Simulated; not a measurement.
# Bands, cutoff and cost in G0W0 for CaTiO3 (Perovskite), part 2 of 2

Wanted: a G0W0 gap for CaTiO3 (Perovskite) that is converged in bands and cutoff, or an estimate of the limit.

G0W0 on LDA, plane waves, PAW. Known limits of the many-body steps: not at the basis limit; coarse k mesh.

So far. Step 4 (932 empty bands, screening to 150 eV): Against the run with 4×2×4 mesh, 433 empty bands, screening to 90 eV, the gap moves by +0.018 eV.

### Step 5. Changing the k mesh: 2×2×2 mesh, 433 empty bands, screening to 90 eV

Only the mesh changes. It samples the long-range screening, which converges on its own terms. Bands and cutoff differ from the step before, so it is read against an earlier run that matches them.

input.yaml reads:

```yaml
crystal:
  lattice:
    - [5.44, 0.0, 0.0]
    - [0.0, 7.639, 0.0]
    - [0.0, 0.0, 5.38]
  atoms:
    - { symbol: Ca, position: [0.0356, 0.25, 0.00648] }
    - { symbol: Ca, position: [0.9644, 0.75, 0.99352] }
    - { symbol: Ca, position: [0.4644, 0.75, 0.50648] }
    - { symbol: Ca, position: [0.5356, 0.25, 0.49352] }
    - { symbol: Ti, position: [0.5, 0.0, 0.0] }
    - { symbol: Ti, position: [0.5, 0.5, 0.0] }
    - { symbol: Ti, position: [0.0, 0.0, 0.5] }
    - { symbol: Ti, position: [0.0, 0.5, 0.5] }
    - { symbol: O, position: [0.9839, 0.25, 0.5711] }
    - { symbol: O, position: [0.0161, 0.75, 0.4289] }
    - { symbol: O, position: [0.5161, 0.75, 0.0711] }
    - { symbol: O, position: [0.4839, 0.25, 0.9289] }
    - { symbol: O, position: [0.2888, 0.0373, 0.2897] }
    - { symbol: O, position: [0.7112, 0.5373, 0.7103] }
    - { symbol: O, position: [0.2112, 0.9627, 0.7897] }
    - { symbol: O, position: [0.7888, 0.4627, 0.2103] }
    - { symbol: O, position: [0.7112, 0.9627, 0.7103] }
    - { symbol: O, position: [0.2888, 0.4627, 0.2897] }
    - { symbol: O, position: [0.7888, 0.0373, 0.2103] }
    - { symbol: O, position: [0.2112, 0.5373, 0.7897] }
kpoints:
  mp_grid: { grid: [2, 2, 2] }
hamiltonian:
  xc: lda
scf:
  occupations: { method: fixed }
gw:
  n_empty_bands: 433
  ecut_chi: 90
  qp_bands: [v4, c4]
  qp_kpoints: band_edges
  screening: { model: contour_deformation }
```

Run with:

```console
$ dft run input.yaml --threads 8 --pin off --max-ram 55296MiB --backend cuda --events-out ev --progress --plain --runs-dir out --devices 1 --max-vram 24GiB
```

Numbers of over 12 decimals in the logs are rounded to 6 here.

What it wrote:

```text
GPUs: using 1 of 1 available (devices: 1).
[...]
GPU FFT provider: cuFFT
GPU libraries: cuBLAS 13.8.2, cuFFT 12.4.0, cuSOLVER 12.3.4
Crystal: 20 atoms, lattice volume = 223.572 Å³
Basis set: ecut = 420 eV, 4351 PW (Γ)
Bands: 100, of which v1, the nominal top of the filled ones, is band 80 counted from 1 (79 counted from 0)
Symmetry: 8 space group operations
[...]
k-points: 8
[...]
5    84     12.3920   -14.8254    -6.7122   -23.2363  0.7077    14.1910    14.0907  root ?
[...]
7    81     11.9729   -14.2703    -6.5815   -22.5039  0.7127    13.7111    13.6250  root
     7    82     11.9729   -14.2703    -6.5815   -22.5039  0.7127    13.7111    13.6250  root
     7    83     11.9729   -14.2703    -6.5815   -22.5039  0.7127    13.7111    13.6250  root
     7    84     11.9729   -14.2703    -6.5815   -22.5039  0.7127    13.7111    13.6250  root
[key lines of the parts left out:]
SCF converged after 8 iterations
Free energy (F): -23590.357569 eV
Fermi energy:    8.684900 eV
```

Elapsed: 5.6 s, on 1 × NVIDIA H100 80GB HBM3 with 8 threads of AMD EPYC 7R13 (Zen 3), shared host; peak memory 1.8 GiB.

Numbers from this step:

```yaml
bands_summed: 513
rpa_eps_infinity_on_this_mesh_eigenvalues: 6.751, 7.209, 7.638
plane_waves_in_the_screening_matrix: 427
g0w0_gap_on_the_mesh: 3.974 eV
k_of_the_valence_top: 0, 0, 0
k_of_the_conduction_bottom: 0, 0, 0
starting_gap_on_the_mesh: 2.295 eV
least_direct_g0w0_gap_on_the_computed_points: 3.974 eV
```

Against the run with 4×2×4 mesh, 433 empty bands, screening to 90 eV, the gap moves by −0.07 eV, while the start moved by −0.04 eV.

### Step 6. Changing the frequency model: 4×2×4 mesh, 433 empty bands, screening to 90 eV, plasmon pole

A plasmon pole stands in for the full frequency dependence of the screening; this run shows what that costs in accuracy.

Edit input.yaml of step 5 so:

```diff
@@ -27,3 +27,3 @@
 kpoints:
-  mp_grid: { grid: [2, 2, 2] }
+  mp_grid: { grid: [4, 2, 4] }
 hamiltonian:
@@ -37,2 +37,2 @@
   qp_kpoints: band_edges
-  screening: { model: contour_deformation }
+  screening: { model: godby_needs }
```

What it wrote:

```text
GPUs: using 1 of 1 available (devices: 1).
[...]
GPU FFT provider: cuFFT
GPU libraries: cuBLAS 13.8.2, cuFFT 12.4.0, cuSOLVER 12.3.4
Crystal: 20 atoms, lattice volume = 223.572 Å³
Basis set: ecut = 420 eV, 4351 PW (Γ)
Bands: 100, of which v1, the nominal top of the filled ones, is band 80 counted from 1 (79 counted from 0)
Symmetry: 8 space group operations
[...]
k-points: 18 of 32
[...]
0    84     11.2290   -13.1644    -6.5939   -21.6359  0.7787    13.1243    13.1066  root
[...]
17    81     11.9942   -14.2726    -6.3333   -22.4927  0.7717    13.8970    13.8810  root
    17    82     11.9942   -14.2726    -6.3333   -22.4927  0.7717    13.8970    13.8810  root
    17    83     11.9942   -14.2726    -6.3333   -22.4927  0.7717    13.8970    13.8810  root
    17    84     11.9942   -14.2726    -6.3333   -22.4927  0.7717    13.8970    13.8810  root
[key lines of the parts left out:]
SCF converged after 8 iterations
Free energy (F): -23590.529472 eV
Fermi energy:    8.668757 eV
```

The job ended after 38 s (1 × NVIDIA H100 80GB HBM3 with 8 threads; peak memory 3.1 GiB; 2.7 min of CPU time).

This step gave:

```
bands summed                                 : 513
plasmon-pole fit frequency                   : 31.41 eV
RPA ε∞ on this mesh (eigenvalues)            : 6.289, 6.400, 6.546
plane waves in the screening matrix          : 427
G0W0 gap on the mesh                         : 4.092 eV
k of the valence top                         : 0, 0, 0
k of the conduction bottom                   : 0, 0, 0
starting gap on the mesh                     : 2.334 eV
least direct G0W0 gap on the computed points : 4.092 eV
```

Against the run with 4×2×4 mesh, 433 empty bands, screening to 90 eV, the gap moves by +0.05 eV.

### Step 7. Changing the files: 4×2×4 mesh, 433 empty bands, screening to 90 eV, hard PAW files

Other atomic data (hard PAW) test the pseudisation: the cutoff goes from 420 to 930 eV, with the same valence electrons.

Edit input.yaml of step 6 so:

```diff
@@ -30,2 +30,3 @@
   xc: lda
+  pseudopotentials: { kind: paw, source: dft }
 scf:
@@ -37,2 +38,2 @@
   qp_kpoints: band_edges
-  screening: { model: godby_needs }
+  screening: { model: contour_deformation }
```

What it wrote:

```text
GPUs: using 1 of 1 available (devices: 1).
[...]
GPU FFT provider: cuFFT
GPU libraries: cuBLAS 13.8.2, cuFFT 12.4.0, cuSOLVER 12.3.4
Crystal: 20 atoms, lattice volume = 223.572 Å³
Basis set: ecut = 930 eV, 14409 PW (Γ)
Bands: 100, of which v1, the nominal top of the filled ones, is band 80 counted from 1 (79 counted from 0)
Symmetry: 8 space group operations
[...]
k-points: 18 of 32
[...]
0    84     11.1935   -13.1432    -6.7221   -21.6038  0.7309    13.0082    12.9320  root
[...]
17    81     11.9606   -14.2552    -6.5288   -22.4644  0.7162    13.7221    13.6409  root
    17    82     11.9606   -14.2552    -6.5288   -22.4644  0.7162    13.7221    13.6409  root
    17    83     11.9606   -14.2552    -6.5288   -22.4644  0.7162    13.7221    13.6409  root
    17    84     11.9606   -14.2552    -6.5288   -22.4644  0.7162    13.7221    13.6409  root
[key lines of the parts left out:]
SCF converged after 10 iterations
Free energy (F): -23591.076253 eV
Fermi energy:    8.634384 eV
```

The job ended after 55 s (1 × NVIDIA H100 80GB HBM3 with 8 threads; peak memory 4.3 GiB; 1.9 min of CPU time).

This step gave:

| Quantity | Value |
| --- | --- |
| bands summed | 513 |
| RPA ε∞ on this mesh (eigenvalues) | 6.293, 6.404, 6.551 |
| plane waves in the screening matrix | 427 |
| G0W0 gap on the mesh | 4.036 eV |
| k of the valence top | 0, 0, 0 |
| k of the conduction bottom | 0, 0, 0 |
| starting gap on the mesh | 2.332 eV |
| least direct G0W0 gap on the computed points | 4.036 eV |

Against the run with 4×2×4 mesh, 433 empty bands, screening to 90 eV, the gap moves by −0.004 eV.

### Step 8. Side by side

Times are wall times on 1 × NVIDIA H100 80GB HBM3 with 8 threads of AMD EPYC 7R13 (Zen 3), shared host, good to a factor of about two.

| mesh | files | frequency | bands summed | cutoff (eV) | start (eV) | G0W0 (eV) | time | host memory (GiB) |
| --- | --- | --- | --- | --- | --- | --- | --- | --- |
| 4×2×4 | default PAW | contour deformation | 233 | 45 | 2.334 | 4.274 | 12 s | 1.6 |
| 4×2×4 | default PAW | contour deformation | 513 | 90 | 2.334 | 4.039 | 20 s | 2.5 |
| 4×2×4 | default PAW | contour deformation | 1012 | 150 | 2.334 | 4.057 | 51 s | 5.1 |
| 2×2×2 | default PAW | contour deformation | 513 | 90 | 2.295 | 3.974 | 5.6 s | 1.8 |
| 4×2×4 | default PAW | plasmon pole | 513 | 90 | 2.334 | 4.092 | 38 s | 3.1 |
| 4×2×4 | hard PAW | contour deformation | 513 | 90 | 2.332 | 4.036 | 55 s | 4.3 |

How the two edges are built up, in eV (the quasiparticle level is the starting level plus Σx plus Σc less Vxc):

| run | edge | start | Σx | Σc | Vxc | Z | QP |
| --- | --- | --- | --- | --- | --- | --- | --- |
| 233 bands | valence top | 8.67 | -26.20 | 4.84 | -21.57 | 0.74 | 8.88 |
| 233 bands | conduction bottom | 11.01 | -13.23 | -5.82 | -21.20 | 0.74 | 13.16 |
| 513 bands | valence top | 8.67 | -26.20 | 4.62 | -21.57 | 0.73 | 8.66 |
| 513 bands | conduction bottom | 11.01 | -13.23 | -6.28 | -21.20 | 0.74 | 12.70 |
| 1012 bands | valence top | 8.67 | -26.20 | 4.34 | -21.57 | 0.73 | 8.38 |
| 1012 bands | conduction bottom | 11.01 | -13.23 | -6.54 | -21.20 | 0.73 | 12.44 |

### Step 9. What came out

| Quantity | Value |
| --- | --- |
| 233 bands, 45 eV | 4.274 eV |
| 513 bands, 90 eV | 4.039 eV |
| 1012 bands, 150 eV | 4.057 eV |
| mesh and start | 4×2×4, LDA |

What this shows: From 233 to 1012 bands the gap moves by −0.22 eV while the time grows 4.4-fold. Σc changes by −0.50 eV at the valence top and −0.72 eV at the conduction bottom, so the levels themselves move more than the gap between them. The gap turns back along the series, so no limit is drawn from it. On the 2×2×2 mesh in place of 4×2×4 the gap differs by −0.07 eV, of which −0.04 eV is already in the start. The plasmon-pole model gives +0.05 eV against contour deformation, 3 % of the correction, and saved no time in this program. Hard PAW files move the gap by −0.004 eV at equal bands and cutoff, −0.002 eV of it in the start. The 4×2×4 mesh is coarse for this cell (its supercell is 15 Å along the shortest edge). The RPA ε∞ on it, from the LDA start, is 6.22, 6.33 and 6.47; such meshes misread the long-range screening, most where the gap is narrow.

[Paths, hosts, dates, memory and timing lines, banners, echoed tables and standing remarks are left out of the program output.]

[Logs are printed without paths, hosts, clocks, repeated set-up lines and the standing remarks that a program may print on its own settings, such as how far it seeks lower states.]

[Runs of the session that timed out or met a known fault of the program may be left out.]

[Cells called generated may have been cut or substituted from an entry of the Crystallography Open Database or the Materials Project.]

[Hosts, paths, dates, database ids (printed as entryN), source tags and the programs' standing remarks are cut or masked in the printed files.]
